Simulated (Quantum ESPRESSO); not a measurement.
# The states of the two spins in MnCoO3

Wanted: the exchange-split electronic structure of MnCoO3.

Calculated with Quantum ESPRESSO 7.5; LDA; plane waves with GBRV 1.5 LDA potentials, no spin-orbit coupling.

## Step 1: The starting structure

Symmetry: R-3, No. 148, trigonal system. The conventional cell has a = 4.926 Å, b = 4.926 Å, c = 13.734 Å, α = 90.00°, β = 90.00°, γ = 120.00°. Nearest to Mn lie 6 O at 1.90 to 1.93 Å. Co has 6 O at 1.99 to 2.17 Å nearest. O has 2 Mn at 1.90 to 1.93 Å and 2 Co at 1.99 to 2.17 Å nearest. Farther neighbours and most contacts between anions are not listed.

The cell comes from Materials Project 2023-11-01, a database of computed structures, and need not be the stable phase.

## Step 2: Ground-state run

This state came out lowest in a comparison of starts that is told elsewhere.

The input, pw.in:

```
&CONTROL
  calculation = 'scf'
  prefix = 'pwscf'
  outdir = './tmp'
  pseudo_dir = './pseudo'
  disk_io = 'low'
/
&SYSTEM
  ibrav = 0
  celldm(1) = 8
  nat = 10
  ntyp = 5
  ecutwfc = 40
  ecutrho = 280
  nbnd = 68
  occupations = 'smearing'
  smearing = 'fd'
  degauss = 0.00367493
  nspin = 2
  starting_magnetization(1) = 0.3
  starting_magnetization(2) = -0.3
  starting_magnetization(3) = -0.1765
  starting_magnetization(4) = 0.1765
  starting_magnetization(5) = 0
/
&ELECTRONS
  conv_thr = 2d-08
  electron_maxstep = 150
  mixing_beta = 0.3
/
ATOMIC_SPECIES
Mn1    54.9380 mn_lda_v1.5.uspp.F.UPF
Mn2    54.9380 mn_lda_v1.5.uspp.F.UPF
Co1    58.9332 co_lda_v1.2.uspp.F.UPF
Co2    58.9332 co_lda_v1.2.uspp.F.UPF
O      15.9990 o_lda_v1.2.uspp.F.UPF
CELL_PARAMETERS alat
   0.5817905606227    0.3358969367921    1.0813843777135
  -0.5817905606227    0.3358969367921    1.0813843777135
   0.0000000000000   -0.6717938735842    1.0813843777135
ATOMIC_POSITIONS crystal
Mn1     0.1579004700    0.1579004700    0.1579004700
Mn2     0.8420995300    0.8420995300    0.8420995300
Co1     0.3575765300    0.3575765300    0.3575765300
Co2     0.6424234700    0.6424234700    0.6424234700
O       0.9468011200    0.5611167400    0.2256569800
O       0.2256569800    0.9468011200    0.5611167400
O       0.5611167400    0.2256569800    0.9468011200
O       0.0531988800    0.4388832600    0.7743430200
O       0.4388832600    0.7743430200    0.0531988800
O       0.7743430200    0.0531988800    0.4388832600
K_POINTS automatic
6 6 6 0 0 0
```

On the command line:

```
OMP_NUM_THREADS=1 mpirun -n 4 pw.x -nk 4 -in pw.in > pw.out
```

The program printed:

```text
Program PWSCF v.7.5 starts

     Message from routine setup:
     using ibrav=0 with symmetry is DISCOURAGED, use correct ibrav instead

     K-points division:     npool     =       4
     Subspace diagonalization in iterative solution of the eigenvalue problem:

     bravais-lattice index     =            0
     lattice parameter (alat)  =       8.0000  a.u.
     unit-cell volume          =     649.1933 (a.u.)^3
     number of atoms/cell      =           10
     number of atomic types    =            5
     number of electrons       =       100.00
     number of Kohn-Sham states=           68
     kinetic-energy cutoff     =      40.0000  Ry
     charge density cutoff     =     280.0000  Ry
     scf convergence threshold =      2.0E-08
     mixing beta               =       0.3000
     number of iterations used =            8  plain     mixing
     Exchange-correlation= SLA  PZ   NOGX NOGC
                           (   1   1   0   0   0   0   0)

     celldm(1)=   8.000000  celldm(2)=   0.000000  celldm(3)=   0.000000
     celldm(4)=   0.000000  celldm(5)=   0.000000  celldm(6)=   0.000000

     crystal axes: (cart. coord. in units of alat)
               a(1) = (   0.581791   0.335897   1.081384 )
               a(2) = (  -0.581791   0.335897   1.081384 )
               a(3) = (   0.000000  -0.671794   1.081384 )

     reciprocal axes: (cart. coord. in units 2 pi/alat)
               b(1) = (  0.859416  0.496184  0.308247 )
               b(2) = ( -0.859416  0.496184  0.308247 )
               b(3) = ( -0.000000 -0.992368  0.308247 )

     PseudoPot. # 1 for Mn read from file:
     mn_lda_v1.5.uspp.F.UPF
     Pseudo is Ultrasoft + core correction, Zval = 15.0

     PseudoPot. # 2 for Mn read from file:
     mn_lda_v1.5.uspp.F.UPF
     Pseudo is Ultrasoft + core correction, Zval = 15.0

     PseudoPot. # 3 for Co read from file:
     co_lda_v1.2.uspp.F.UPF
     Pseudo is Ultrasoft + core correction, Zval = 17.0

     PseudoPot. # 4 for Co read from file:
     co_lda_v1.2.uspp.F.UPF
     Pseudo is Ultrasoft + core correction, Zval = 17.0

     PseudoPot. # 5 for O  read from file:
     o_lda_v1.2.uspp.F.UPF
     Pseudo is Ultrasoft + core correction, Zval =  6.0

     atomic species   valence    mass     pseudopotential
     Mn1              15.00    54.93800     Mn( 1.00)
     Mn2              15.00    54.93800     Mn( 1.00)
     Co1              17.00    58.93320     Co( 1.00)
     Co2              17.00    58.93320     Co( 1.00)
     O                 6.00    15.99900     O ( 1.00)

     Starting magnetic structure
     atomic species   magnetization
     Mn1             0.300
     Mn2            -0.300
     Co1            -0.176
     Co2             0.176
     O               0.000

      3 Sym. Ops. (no inversion) found

   Cartesian axes

     site n.     atom                  positions (alat units)
         1        Mn1    tau(   1) = (  -0.0000000   0.0000000   0.5122533  )
         2        Mn2    tau(   2) = (   0.0000000   0.0000000   2.7318998  )
         3        Co1    tau(   3) = (  -0.0000000   0.0000000   1.1600330  )
         4        Co2    tau(   4) = (  -0.0000000  -0.0000000   2.0841201  )
         5        O      tau(   5) = (   0.2243875   0.3549100   1.8746607  )
         6        O      tau(   6) = (  -0.4195549   0.0168703   1.8746607  )
         7        O      tau(   7) = (   0.1951673  -0.3717803   1.8746607  )
         8        O      tau(   8) = (  -0.2243875  -0.3549100   1.3694924  )
         9        O      tau(   9) = (  -0.1951673   0.3717803   1.3694924  )
        10        O      tau(  10) = (   0.4195549  -0.0168703   1.3694924  )

     number of k points=    40  Fermi-Dirac smearing, width (Ry)=  0.0037
                       cart. coord. in units 2pi/alat
        k(    1) = (   0.0000000   0.0000000   0.0000000), wk =   0.0046296
        k(    2) = (  -0.0000000  -0.1653946   0.0513745), wk =   0.0277778
        k(    3) = (  -0.0000000  -0.3307893   0.1027490), wk =   0.0277778
        k(    4) = (   0.0000000   0.4961839  -0.1541234), wk =   0.0138889
        k(    5) = (  -0.1432360  -0.0826973   0.1027490), wk =   0.0277778
        [... 35 further k-points ...]

     Dense  grid:    51401 G-vectors     FFT dimensions: (  60,  60,  60)

     Smooth grid:    22277 G-vectors     FFT dimensions: (  45,  45,  45)

     Check: negative core charge=   -0.000043
     Generating pointlists ...
     new r_m :   0.1849 (alat units)  1.4795 (a.u.) for type    1
     new r_m :   0.1849 (alat units)  1.4795 (a.u.) for type    2
     new r_m :   0.1936 (alat units)  1.5485 (a.u.) for type    3
     new r_m :   0.1936 (alat units)  1.5485 (a.u.) for type    4
     new r_m :   0.1849 (alat units)  1.4795 (a.u.) for type    5

     Initial potential from superposition of free atoms

     starting charge      96.9998, renormalised to     100.0000
     Starting wfcs are   76 randomized atomic wfcs

     Self-consistent Calculation

     iteration #  1     ecut=    40.00 Ry     beta= 0.30
     Davidson diagonalization with overlap
     ethr =  1.00E-02,  avg # of iterations =  3.7

     total energy              =   -1210.30436473 Ry
     estimated scf accuracy    <      10.35008671 Ry

     total magnetization       =    -0.00 Bohr mag/cell
     absolute magnetization    =    11.78 Bohr mag/cell

     iteration #  2     ecut=    40.00 Ry     beta= 0.30
     Davidson diagonalization with overlap
     ethr =  1.00E-02,  avg # of iterations =  2.0

     total energy              =   -1212.01934079 Ry
     estimated scf accuracy    <       4.32687520 Ry

     total magnetization       =     0.00 Bohr mag/cell
     absolute magnetization    =     8.61 Bohr mag/cell

     [... further iterations left out ...]

     iteration # 20     ecut=    40.00 Ry     beta= 0.30
     Davidson diagonalization with overlap
     ethr =  1.06E-10,  avg # of iterations =  1.5

     total energy              =   -1212.85106887 Ry
     estimated scf accuracy    <       0.00000010 Ry

     total magnetization       =    -0.00 Bohr mag/cell
     absolute magnetization    =    10.29 Bohr mag/cell

     iteration # 21     ecut=    40.00 Ry     beta= 0.30
     Davidson diagonalization with overlap
     ethr =  1.03E-10,  avg # of iterations =  1.0

     Magnetic moment per site  (integrated on atomic sphere of radius R)
     atom   1 (R=0.185)  charge= 11.7475  magn=  2.2566
     atom   2 (R=0.185)  charge= 11.7475  magn= -2.2566
     atom   3 (R=0.194)  charge= 14.2709  magn= -2.1781
     atom   4 (R=0.194)  charge= 14.2709  magn=  2.1782
     atom   5 (R=0.185)  charge=  5.2060  magn=  0.0089
     atom   6 (R=0.185)  charge=  5.2060  magn=  0.0089
     atom   7 (R=0.185)  charge=  5.2060  magn=  0.0089
     atom   8 (R=0.185)  charge=  5.2060  magn= -0.0089
     atom   9 (R=0.185)  charge=  5.2060  magn= -0.0089
     atom  10 (R=0.185)  charge=  5.2060  magn= -0.0089

     End of self-consistent calculation

     [... lines left out ...]
     the Fermi energy is    11.4927 ev

!    total energy              =   -1212.85106888 Ry
     estimated scf accuracy    <       0.00000002 Ry
     smearing contrib. (-TS)   =      -0.00878873 Ry
     internal energy E=F+TS    =   -1212.84228015 Ry

     The total energy is F=E-TS. E is the sum of the following terms:
     one-electron contribution =    -667.96366748 Ry
     hartree contribution      =     385.24328342 Ry
     xc contribution           =    -159.67141935 Ry
     ewald contribution        =    -770.45047673 Ry

     total magnetization       =     0.00 Bohr mag/cell
     absolute magnetization    =    10.29 Bohr mag/cell

     convergence has been achieved in  21 iterations

=------------------------------------------------------------------------------=
   JOB DONE.
=------------------------------------------------------------------------------=
```

The job ended after 4.5 min (4 MPI ranks of Intel Xeon Platinum 8259CL at 2.50GHz (Skylake/Cascade Lake), shared host; peak memory 0.88 GiB; 18 min of CPU time).

Spin moment in the atom's sphere by atom:

| atom | spin moment in the atom's sphere (μB) |
| --- | --- |
| Mn1 | 2.26 |
| Mn2 | -2.26 |
| Co3 | -2.18 |
| Co4 | 2.18 |
| O5 | 0.01 |
| O6 | 0.01 |
| O7 | 0.01 |
| O8 | -0.01 |
| O9 | -0.01 |
| O10 | -0.01 |

Numbers from this step:

```
smearing term TS       : 0.1196 eV
magnetization          : 0 μB
absolute magnetization : 10.29 μB
final state            : antiferromagnetic
```

(Continued in part 2 of 2.)

[Logs and program files are shortened in this print: banners, set-up blocks, solver, clock and traceback lines can be left out without a mark of their own.]

[Logs are printed without paths, hosts, clocks, repeated set-up lines and the standing remarks that a program may print on its own settings, such as how far it seeks lower states.]

[Hosts, paths, dates, database ids (printed as entryN), source tags and the programs' standing remarks are cut or masked in the printed files.]

[Where a cell is said to come from a database of computed structures, the database is the Materials Project.]
